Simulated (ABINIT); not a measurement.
# Quasiparticle gap of PbI2 (P-3m1) in ABINIT, part 2 of 3

Wanted: ground state, empty states, screening and self-energy for PbI2 (P-3m1).

ABINIT 10.8.3; PBE and many-body steps on it, plane waves. Known limits of the many-body steps: not at the basis limit; no spin-orbit coupling; coarse k mesh.

So far. Step 2 (Ground state): The gap is direct, at (0.000, 0.000, 0.500).

### Step 3. Bands along the symmetry lines

Level of this step: DFT, PBE, plane waves, norm-conserving pseudopotentials (ABINIT).

The cheap functional maps the bands first; the places of the edges decide which points the dearer methods must see.

run.abi reads:

```
acell 3*1.0 Angstrom
rprim 
  4.554999999978 0.000000000005 0.000000000000
  -2.277499999993 3.944745714217 0.000000000000
  0.000000000000 0.000000000000 6.977000000000
ntypat 2
znucl 82 53
natom 3
typat 1 2 2
xred 
  0.000000000000 0.000000000000 0.000000000000
  0.333333333333 0.666666666667 0.265000000000
  0.666666666667 0.333333333333 0.735000000000
pp_dirpath "pseudos"
pseudos "Pb.upf, I.upf"
ecut 34
iscf -2
irdden 1
kptopt 0
nkpt 39
kpt 
  0.00000000 0.00000000 0.00000000
  0.12500000 0.00000000 0.00000000
  0.25000000 0.00000000 0.00000000
  0.37500000 0.00000000 0.00000000
  0.50000000 0.00000000 0.00000000
  0.45833333 0.08333333 0.00000000
  0.41666666 0.16666666 0.00000000
  0.37500000 0.25000000 0.00000000
  0.33333333 0.33333333 0.00000000
  0.25000000 0.25000000 0.00000000
  0.16666666 0.16666666 0.00000000
  0.08333333 0.08333333 0.00000000
  0.00000000 0.00000000 0.00000000
  0.00000000 0.00000000 0.12500000
  0.00000000 0.00000000 0.25000000
  0.00000000 0.00000000 0.37500000
  0.00000000 0.00000000 0.50000000
  0.12500000 0.00000000 0.50000000
  0.25000000 0.00000000 0.50000000
  0.37500000 0.00000000 0.50000000
  0.50000000 0.00000000 0.50000000
  0.45833333 0.08333333 0.50000000
  0.41666666 0.16666666 0.50000000
  0.37500000 0.25000000 0.50000000
  0.33333333 0.33333333 0.50000000
  0.25000000 0.25000000 0.50000000
  0.16666666 0.16666666 0.50000000
  0.08333333 0.08333333 0.50000000
  0.00000000 0.00000000 0.50000000
  0.50000000 0.00000000 0.50000000
  0.50000000 0.00000000 0.37500000
  0.50000000 0.00000000 0.25000000
  0.50000000 0.00000000 0.12500000
  0.50000000 -0.00000000 0.00000000
  0.33333333 0.33333333 0.50000000
  0.33333333 0.33333333 0.37500000
  0.33333333 0.33333333 0.25000000
  0.33333333 0.33333333 0.12500000
  0.33333333 0.33333333 0.00000000
istwfk *1
nband 43
nbdbuf 2
tolwfr 1e-08
nstep 40
prtwf 0
prtvol 0
indata_prefix "in"
outdata_prefix "out"
tmpdata_prefix "tmp"
```

Launch:

```bash
> OMP_NUM_THREADS=1 mpirun -n 4 abinit run.abi > log
```

Numbers of over 12 decimals in the logs are rounded to 6 here.

The program printed:

```text
.Version 10.8.3 of ABINIT. v10.8.2 released Aug 2026.

 Symmetries : space group P-3 m 1 (#164); Bravais hP (primitive hexag.)
[... echo of the input left out ...]
== DATASET  1 ==================================================================
-   mpi_nproc: 4, omp_nthreads: 1 (-1 if OMP is not activated)

--- !DatasetInfo
iteration_state: {dtset: 1, }
dimensions: {natom: 3, nkpt: 39, mband: 43, nsppol: 1, nspinor: 1, nspden: 1, mpw: 8051, }
cutoff_energies: {ecut:  34.0, pawecutdg:  -1.0, }
electrons: {nelect:   7.20000000E+01, charge:   0.00000000E+00, occopt:   1.00000000E+00, tsmear:   1.00000000E-02, }

 Real(R)+Recip(G) space primitive vectors, cartesian coordinates (Bohr,Bohr^-1):
 R(1)=  8.6077025  0.0000000  0.0000000  G(1)=  0.1161750  0.0670737  0.0000000
 R(2)= -4.3038513  7.4544890  0.0000000  G(2)=  0.0000000  0.1341474  0.0000000
 R(3)=  0.0000000  0.0000000 13.1846192  G(3)=  0.0000000  0.0000000  0.0758460
 Unit cell volume ucvol=  8.4600459E+02 bohr^3
 Angles (23,13,12)=  9.00000000E+01  9.00000000E+01  1.20000000E+02 degrees

 getcut: wavevector=  0.0000  0.0000  0.0000  ngfft=  48  48  72
         ecut(hartree)=     34.000   => boxcut(ratio)=   2.08046

--- Pseudopotential description ------------------------------------------------
- Pb Generated using ONCVPSP code by D. R. Hamann
- 82.00000  22.00000  220131                  znucl, zion, pspdat
12 -101130 3 -1 1692                          pspcod,pspxc,lmax,lloc,mmax
     nproj     2     2     2     1
  pspatm : epsatm=   27.21822286
         --- l  ekb(1:nproj) -->
             0   15.655587    1.914583
             1    7.187683    1.168328
             2    3.424574    0.432546
             3    9.337611
 pspatm: atomic psp has been read  and splines computed

- I Generated using ONCVPSP code by D. R. Hamann
- 53.00000  25.00000  220131                  znucl, zion, pspdat
12 -101130 3 -1 1188                          pspcod,pspxc,lmax,lloc,mmax
     nproj     2     2     2     2
  pspatm : epsatm=   25.72445091
         --- l  ekb(1:nproj) -->
[...]
pspatm: atomic psp has been read  and splines computed

--------------------------------------------------------------------------------

================================================================================
 prteigrs : about to open file out_EIG
 Non-SCF case, kpt    1 (  0.00000  0.00000  0.00000), residuals and eigenvalues=
  8.42E-09  7.66E-09  6.80E-09  2.51E-09  5.58E-09  3.16E-09  7.14E-09  3.06E-09
  5.77E-09  5.05E-09  3.40E-09  6.49E-09  7.05E-09  3.28E-09  4.11E-09  2.04E-09
  3.14E-09  1.74E-09  3.01E-09  6.95E-09  1.51E-09  8.29E-09  6.05E-09  8.35E-09
[...]
-6.2912E+00 -6.2912E+00 -4.9634E+00 -4.3330E+00 -4.3329E+00 -4.3326E+00
 -4.3326E+00 -4.3326E+00 -4.3326E+00 -2.8208E+00 -2.8205E+00 -2.8205E+00
 -1.4621E+00 -1.4620E+00 -1.4620E+00 -1.4608E+00 -1.4608E+00 -1.4605E+00
[...]
4.4206E-01
 Non-SCF case, kpt    3 (  0.25000  0.00000  0.00000), residuals and eigenvalues=
[...]
4.5211E-01
[...]
Non-SCF case, kpt   38 (  0.33333  0.33333  0.12500), residuals and eigenvalues=
[...]
4.8591E-01
 Non-SCF case, kpt   39 (  0.33333  0.33333  0.00000), residuals and eigenvalues=
[...]
5.3366E-02  5.3366E-02  6.0823E-02  8.6484E-02  8.6484E-02  1.2056E-01
  3.0447E-01  3.0447E-01  3.1484E-01  3.8341E-01  4.1125E-01  4.1125E-01
  4.8422E-01

--- !ResultsGS
iteration_state: {dtset: 1, }
comment   : Summary of ground state results
lattice_vectors:
- [  8.6077025,   0.0000000,   0.0000000, ]
- [ -4.3038513,   7.4544890,   0.0000000, ]
- [  0.0000000,   0.0000000,  13.1846192, ]
lattice_lengths: [   8.60770,    8.60770,   13.18462, ]
lattice_angles: [ 90.000,  90.000, 120.000, ] # degrees, (23, 13, 12)
lattice_volume:   8.4600459E+02
convergence: {deltae:  0.000E+00, res2:  0.000E+00, residm:  9.955E-09, diffor:  0.000E+00, }
etotal    :  -8.34903202E+02
entropy   :   0.00000000E+00
fermie    :   1.45742009E-01
cartesian_stress_tensor: null
pressure_GPa: null
xred      :
- [  0.0000E+00,   0.0000E+00,   0.0000E+00, Pb]
- [  3.3333E-01,   6.6667E-01,   2.6500E-01,  I]
- [  6.6667E-01,   3.3333E-01,   7.3500E-01,  I]
cartesian_forces: null
force_length_stats: {min: null, max: null, mean: null, }

 Integrated electronic density in atomic spheres:
 ------------------------------------------------
 Atom  Sphere_radius  Integrated_density
[...]
================================================================================

 ----iterations are completed or convergence reached----

 Mean square residual over all n,k,spin=   49.701E-10; max=  99.547E-10
 reduced coordinates (array xred) for    3 atoms
[...]
cartesian coordinates (angstrom) at end:
    1      0.000000     0.000000     0.000000
    2     -2.67e-12     2.629830     1.848905
    3      2.277500     1.314915     5.128095
 length scales=  1.889726125908  1.889726125908  1.889726125908 bohr
              =  1.000000000000  1.000000000000  1.000000000000 angstroms
 prteigrs : about to open file out_EIG
 Eigenvalues (hartree) for nkpt=  39  k points:
 kpt#   1, nband= 43, wtk=  1.00000, kpt=  0.0000  0.0000  0.0000 (reduced coord)
[...]
kpt#   2, nband= 43, wtk=  1.00000, kpt=  0.1250  0.0000  0.0000 (reduced coord)
[...]
kpt#   3, nband= 43, wtk=  1.00000, kpt=  0.2500  0.0000  0.0000 (reduced coord)
[...]
kpt#  38, nband= 43, wtk=  1.00000, kpt=  0.3333  0.3333  0.1250 (reduced coord)
[...]
0.41404    0.41404    0.48591
 kpt#  39, nband= 43, wtk=  1.00000, kpt=  0.3333  0.3333  0.0000 (reduced coord)
[...]
-0.44584   -0.44578   -0.44578   -0.27386   -0.27386   -0.12944    0.05337    0.05337
   0.06082    0.08648    0.08648    0.12056    0.30447    0.30447    0.31484    0.38341
   0.41125    0.41125    0.48422

== END DATASET(S) ==============================================================
================================================================================

 -outvars: echo values of variables after computation  --------
            nband          43
             nkpt          39
          spgroup         164
 [... the other variables as echoed above ...]

 Calculation completed.
```

Elapsed: 1.8 min, on 4 MPI ranks of Intel Xeon Platinum 8259CL at 2.50GHz (Skylake/Cascade Lake), shared host; peak memory 0.54 GiB; 7.4 min of CPU time.

Numbers from this step:

| Quantity | Value |
| --- | --- |
| gap | 2.234 eV |
| k of the valence top | 0, 0, 0.5 |
| k of the conduction bottom | 0, 0, 0.5 |
| least direct gap | 2.234 eV |

The gap is 2.234 eV, as in the run before at this level.

Electronic bands along the path, in eV, zero at the top of the highest filled band:

```
    point  band 33  band 34  band 35  band 36  band 37  band 38  band 39  band 40
        Γ    -1.02    -0.93    -0.93    -0.71     2.48     3.38     3.38     6.42
  halfway    -1.71    -0.76    -0.72    -0.23     2.85     3.65     3.76     5.90
        M    -2.08    -1.56    -0.77    -0.38     2.89     3.72     4.76     5.13
  halfway    -2.29    -1.50    -1.29    -0.50     3.61     3.98     4.70     5.60
        K    -2.31    -1.61    -1.61    -0.69     4.32     4.32     4.60     6.47
  halfway    -1.37    -1.30    -0.73    -0.27     3.35     3.54     3.87     6.19
        Γ    -1.02    -0.93    -0.93    -0.71     2.48     3.38     3.38     6.42
  halfway    -1.11    -0.82    -0.82    -0.27     2.36     3.29     3.29     6.56
        A    -1.15    -0.75    -0.75     0.00     2.23     3.20     3.20     6.47
  halfway    -1.54    -1.34    -0.97    -0.44     3.17     3.79     4.03     6.12
        L    -1.73    -1.34    -1.14    -0.66     3.25     3.77     4.17     5.86
  halfway    -2.19    -0.92    -0.84    -0.38     3.39     3.71     3.99     6.40
        H    -2.66    -0.77    -0.77    -0.08     3.39     3.39     4.19     7.10
  halfway    -1.76    -1.18    -1.07    -0.21     3.20     3.90     4.07     6.21
        A    -1.15    -0.75    -0.75     0.00     2.23     3.20     3.20     6.47
jump to L    -1.73    -1.34    -1.14    -0.66     3.25     3.77     4.17     5.86
  halfway    -1.99    -1.12    -0.94    -0.73     3.12     3.94     4.19     5.47
        M    -2.08    -1.56    -0.77    -0.38     2.89     3.72     4.76     5.13
jump to H    -2.66    -0.77    -0.77    -0.08     3.39     3.39     4.19     7.10
  halfway    -2.50    -1.15    -1.15    -0.37     3.84     3.84     4.40     6.70
        K    -2.31    -1.61    -1.61    -0.69     4.32     4.32     4.60     6.47
```

### Step 4. Empty states on the mesh, 3×3×2 mesh, 142 bands

The sums over transitions need many empty states on a uniform mesh; this step solves for them.

run.abi reads:

```
acell 3*1.0 Angstrom
rprim 
  4.554999999978 0.000000000005 0.000000000000
  -2.277499999993 3.944745714217 0.000000000000
  0.000000000000 0.000000000000 6.977000000000
ntypat 2
znucl 82 53
natom 3
typat 1 2 2
xred 
  0.000000000000 0.000000000000 0.000000000000
  0.333333333333 0.666666666667 0.265000000000
  0.666666666667 0.333333333333 0.735000000000
pp_dirpath "pseudos"
pseudos "Pb.upf, I.upf"
ecut 34
ngkpt 3 3 2
nshiftk 1
shiftk 0 0 0
kptopt 1
chksymbreak 0
iscf -2
irdden 1
istwfk *1
nband 142
nbdbuf 12
tolwfr 1e-09
nstep 60
prtvol 0
indata_prefix "in"
outdata_prefix "out"
tmpdata_prefix "tmp"
```

The program printed:

```text
.Version 10.8.3 of ABINIT. v10.8.2 released Aug 2026.

 Symmetries : space group P-3 m 1 (#164); Bravais hP (primitive hexag.)
[... echo of the input left out ...]
== DATASET  1 ==================================================================
-   mpi_nproc: 4, omp_nthreads: 1 (-1 if OMP is not activated)

--- !DatasetInfo
iteration_state: {dtset: 1, }
dimensions: {natom: 3, nkpt: 6, mband: 142, nsppol: 1, nspinor: 1, nspden: 1, mpw: 8051, }
cutoff_energies: {ecut:  34.0, pawecutdg:  -1.0, }
electrons: {nelect:   7.20000000E+01, charge:   0.00000000E+00, occopt:   1.00000000E+00, tsmear:   1.00000000E-02, }

 Real(R)+Recip(G) space primitive vectors, cartesian coordinates (Bohr,Bohr^-1):
 R(1)=  8.6077025  0.0000000  0.0000000  G(1)=  0.1161750  0.0670737  0.0000000
 R(2)= -4.3038513  7.4544890  0.0000000  G(2)=  0.0000000  0.1341474  0.0000000
 R(3)=  0.0000000  0.0000000 13.1846192  G(3)=  0.0000000  0.0000000  0.0758460
 Unit cell volume ucvol=  8.4600459E+02 bohr^3
 Angles (23,13,12)=  9.00000000E+01  9.00000000E+01  1.20000000E+02 degrees

 getcut: wavevector=  0.0000  0.0000  0.0000  ngfft=  48  48  72
         ecut(hartree)=     34.000   => boxcut(ratio)=   2.08046

--- Pseudopotential description ------------------------------------------------
- Pb Generated using ONCVPSP code by D. R. Hamann
- 82.00000  22.00000  220131                  znucl, zion, pspdat
12 -101130 3 -1 1692                          pspcod,pspxc,lmax,lloc,mmax
     nproj     2     2     2     1
  pspatm : epsatm=   27.21822286
         --- l  ekb(1:nproj) -->
             0   15.655587    1.914583
             1    7.187683    1.168328
             2    3.424574    0.432546
             3    9.337611
 pspatm: atomic psp has been read  and splines computed

- I Generated using ONCVPSP code by D. R. Hamann
- 53.00000  25.00000  220131                  znucl, zion, pspdat
12 -101130 3 -1 1188                          pspcod,pspxc,lmax,lloc,mmax
     nproj     2     2     2     2
  pspatm : epsatm=   25.72445091
         --- l  ekb(1:nproj) -->
[...]
pspatm: atomic psp has been read  and splines computed

--------------------------------------------------------------------------------

================================================================================
 prteigrs : about to open file out_EIG
 Non-SCF case, kpt    1 (  0.00000  0.00000  0.00000), residuals and eigenvalues=
  7.39E-10  7.48E-10  9.53E-10  5.21E-10  4.08E-10  3.99E-10  6.10E-10  2.90E-10
  4.14E-10  1.45E-10  1.89E-10  4.22E-10  1.63E-10  2.65E-10  3.27E-10  1.75E-10
  2.04E-10  1.53E-10  2.80E-10  1.90E-10  1.91E-10  3.04E-10  2.76E-10  4.69E-10
[...]
1.52E-07  9.24E-06  7.57E-05  3.81E-04  2.15E-04  7.28E-04
 -6.2912E+00 -6.2912E+00 -4.9634E+00 -4.3330E+00 -4.3329E+00 -4.3326E+00
 -4.3326E+00 -4.3326E+00 -4.3326E+00 -2.8208E+00 -2.8205E+00 -2.8205E+00
[...]
1.6474E+00  1.6474E+00  1.6495E+00  1.6495E+00  1.7049E+00  1.7364E+00
  1.7821E+00  1.7832E+00  1.7872E+00  1.7905E+00
 prteigrs : prtvol=0 or 1, do not print more k-points.

--- !ResultsGS
iteration_state: {dtset: 1, }
comment   : Summary of ground state results
lattice_vectors:
- [  8.6077025,   0.0000000,   0.0000000, ]
- [ -4.3038513,   7.4544890,   0.0000000, ]
- [  0.0000000,   0.0000000,  13.1846192, ]
lattice_lengths: [   8.60770,    8.60770,   13.18462, ]
lattice_angles: [ 90.000,  90.000, 120.000, ] # degrees, (23, 13, 12)
lattice_volume:   8.4600459E+02
convergence: {deltae:  0.000E+00, res2:  0.000E+00, residm:  9.913E-10, diffor:  0.000E+00, }
etotal    :  -8.34903202E+02
entropy   :   0.00000000E+00
fermie    :   1.45742009E-01
cartesian_stress_tensor: null
pressure_GPa: null
xred      :
- [  0.0000E+00,   0.0000E+00,   0.0000E+00, Pb]
- [  3.3333E-01,   6.6667E-01,   2.6500E-01,  I]
- [  6.6667E-01,   3.3333E-01,   7.3500E-01,  I]
cartesian_forces: null
force_length_stats: {min: null, max: null, mean: null, }

 Integrated electronic density in atomic spheres:
 ------------------------------------------------
 Atom  Sphere_radius  Integrated_density
[...]
================================================================================

 ----iterations are completed or convergence reached----

 Mean square residual over all n,k,spin=   44.582E-11; max=  99.127E-11
 reduced coordinates (array xred) for    3 atoms
[...]
0.333333333333      0.666666666667      0.265000000000
       0.666666666667      0.333333333333      0.735000000000

 cartesian coordinates (angstrom) at end:
    1      0.000000     0.000000     0.000000
    2     -2.67e-12     2.629830     1.848905
    3      2.277500     1.314915     5.128095
 length scales=  1.889726125908  1.889726125908  1.889726125908 bohr
              =  1.000000000000  1.000000000000  1.000000000000 angstroms
 prteigrs : about to open file out_EIG
 Eigenvalues (hartree) for nkpt=   6  k points:
 kpt#   1, nband=142, wtk=  0.05556, kpt=  0.0000  0.0000  0.0000 (reduced coord)
[...]
1.54444    1.57680    1.57837    1.57837    1.58229    1.58626    1.58626    1.60399
   1.60399    1.60710    1.61482    1.63772    1.64739    1.64739    1.64948    1.64948
   1.70486    1.73643    1.78207    1.78316    1.78722    1.79047
 prteigrs : prtvol=0 or 1, do not print more k-points.

== END DATASET(S) ==============================================================
================================================================================

 -outvars: echo values of variables after computation  --------
            nband         142
             nkpt           6
          spgroup         164
 [... the other variables as echoed above ...]

 Calculation completed.
```

The job ended after 2.3 min (4 MPI ranks; peak memory 0.47 GiB; 9.2 min of CPU time).

This step gave:

```yaml
gap: 2.234 eV
k_of_the_valence_top: 0, 0, 0.5
k_of_the_conduction_bottom: 0, 0, 0.5
least_direct_gap: 2.234 eV
k_points_computed: 6
lowest_point_of_the_top_converged_band_above_the_valence_top: 39.77 eV
```

On this mesh the gap is 2.234 eV.

### Step 5. Screening, 3×3×2 mesh, 130 bands, screening to 108.8 eV

The RPA dielectric matrix is built and inverted for each q.

This step: RPA screening on PBE, plane waves, norm-conserving pseudopotentials.

run.abi, as its differences from that of step 4:

```diff
@@ -21,10 +21,11 @@
 chksymbreak 0
-iscf -2
-irdden 1
 istwfk *1
-nband 142
-nbdbuf 12
-tolwfr 1e-09
-nstep 60
-prtvol 0
+occopt 1
+irdwfk 1
+optdriver 3
+nband 130
+ecuteps 4
+inclvkb 2
+awtr 1
+symchi 1
 indata_prefix "in"
```

The program printed:

```text
.Version 10.8.3 of ABINIT. v10.8.2 released Aug 2026.

 Symmetries : space group P-3 m 1 (#164); Bravais hP (primitive hexag.)
[... echo of the input left out ...]
== DATASET  1 ==================================================================
-   mpi_nproc: 4, omp_nthreads: 1 (-1 if OMP is not activated)

--- !DatasetInfo
iteration_state: {dtset: 1, }
dimensions: {natom: 3, nkpt: 6, mband: 130, nsppol: 1, nspinor: 1, nspden: 1, mpw: 8051, }
cutoff_energies: {ecut:  34.0, pawecutdg:  -1.0, }
electrons: {nelect:   7.20000000E+01, charge:   0.00000000E+00, occopt:   1.00000000E+00, tsmear:   1.00000000E-02, }

 SCREENING: Calculation of the susceptibility and dielectric matrices

 Based on a program developped by R.W. Godby, V. Olevano, G. Onida, and L. Reining.
 Incorporated in ABINIT by V. Olevano, G.-M. Rignanese, and M. Torrent.
.Using double precision arithmetic ; gwpc =  8

[... cell and pseudopotentials left out ...]
--------------------------------------------------------------------------------

 ==== K-mesh for the wavefunctions ====
 Number of points in the irreducible wedge :     6
[... list of points left out ...]
 Together with 12 symmetry operations and time-reversal symmetry
 yields    18 points in the full Brillouin Zone.

 ==== Q-mesh for the screening function ====
 Number of points in the irreducible wedge :     6
[... list of points left out ...]
 Together with 12 symmetry operations and time-reversal symmetry
 yields    18 points in the full Brillouin Zone.

 setmesh: FFT mesh size selected  =    27x   27x   48
          total number of points  =        34992

 vcoul_init : cutoff-mode = AUXILIARY_FUNCTION
 q-points for optical limit:   1
     1)      0.000010    0.000020    0.000030

- screening: taking advantage of time-reversal symmetry
- Maximum band index for partially occupied states nbvw = 36
- Remaining bands to be divided among processors   nbcw = 94
- Number of bands treated by each node ~23

 Number of electrons calculated from density =   72.0000; Expected =   72.0000
 average of density, n =  0.085106
 r_s =    1.4103
 omega_plasma =   28.1407 [eV]

 calculating chi0 at frequencies [eV] :
  1    0.000000E+00    0.000000E+00
  2    0.000000E+00    2.814074E+01

--------------------------------------------------------------------------------
  q-point number  1        q = ( 0.000000, 0.000000, 0.000000) [r.l.u.]
--------------------------------------------------------------------------------
[... chi0 elements left out ...]
 For q-point:  0.000010 0.000020 0.000030
  dielectric constant =   6.0839
  dielectric constant without local fields =   7.5420

  Average fulfillment of the sum rule on Im[epsilon] for q-point    1 :     52.72  [%]
[... wings left out ...]
  q-point number  2        q = ( 0.333333, 0.000000, 0.000000) [r.l.u.]
--------------------------------------------------------------------------------
[... chi0 elements left out ...]
  Average fulfillment of the sum rule on Im[epsilon] for q-point    2 :     58.20  [%]

 [... 4 further q-points ...]
```

The job ended after 97 s (4 MPI ranks; peak memory 1.4 GiB; 6.5 min of CPU time).

Numbers from this step:

* ε∞ with local fields, on this mesh, along the program's q direction: 6.084
* the same without local fields: 7.542
* plasma frequency: 28.14 eV
* plane waves in the screening matrix: 311

Local fields lower ε∞ by 19 %. On a Γ-centred mesh this coarse the value itself is usually too large, while a short band sum pulls it down.

(Part 2 of 3 ends here.)

[Paths, hosts, dates, memory and timing lines, banners, echoed tables and standing remarks are left out of the program output.]

[Logs are printed without paths, hosts, clocks, repeated set-up lines and the standing remarks that a program may print on its own settings, such as how far it seeks lower states.]

[Runs of the session that timed out or met a known fault of the program may be left out.]

[Hosts, paths, dates, database ids (printed as entryN), source tags and the programs' standing remarks are cut or masked in the printed files.]

[G0W0 gaps are taken among the corrected bands and points alone; a level outside them can change the order at an edge.]

[Where the unnamed code stands beside ABINIT at settings called matched, ABINIT's density can come from a denser mesh and the files from another edition; pairs whose starting gaps differed by over 0.03 eV were left out, so agreement reads better than it is.]
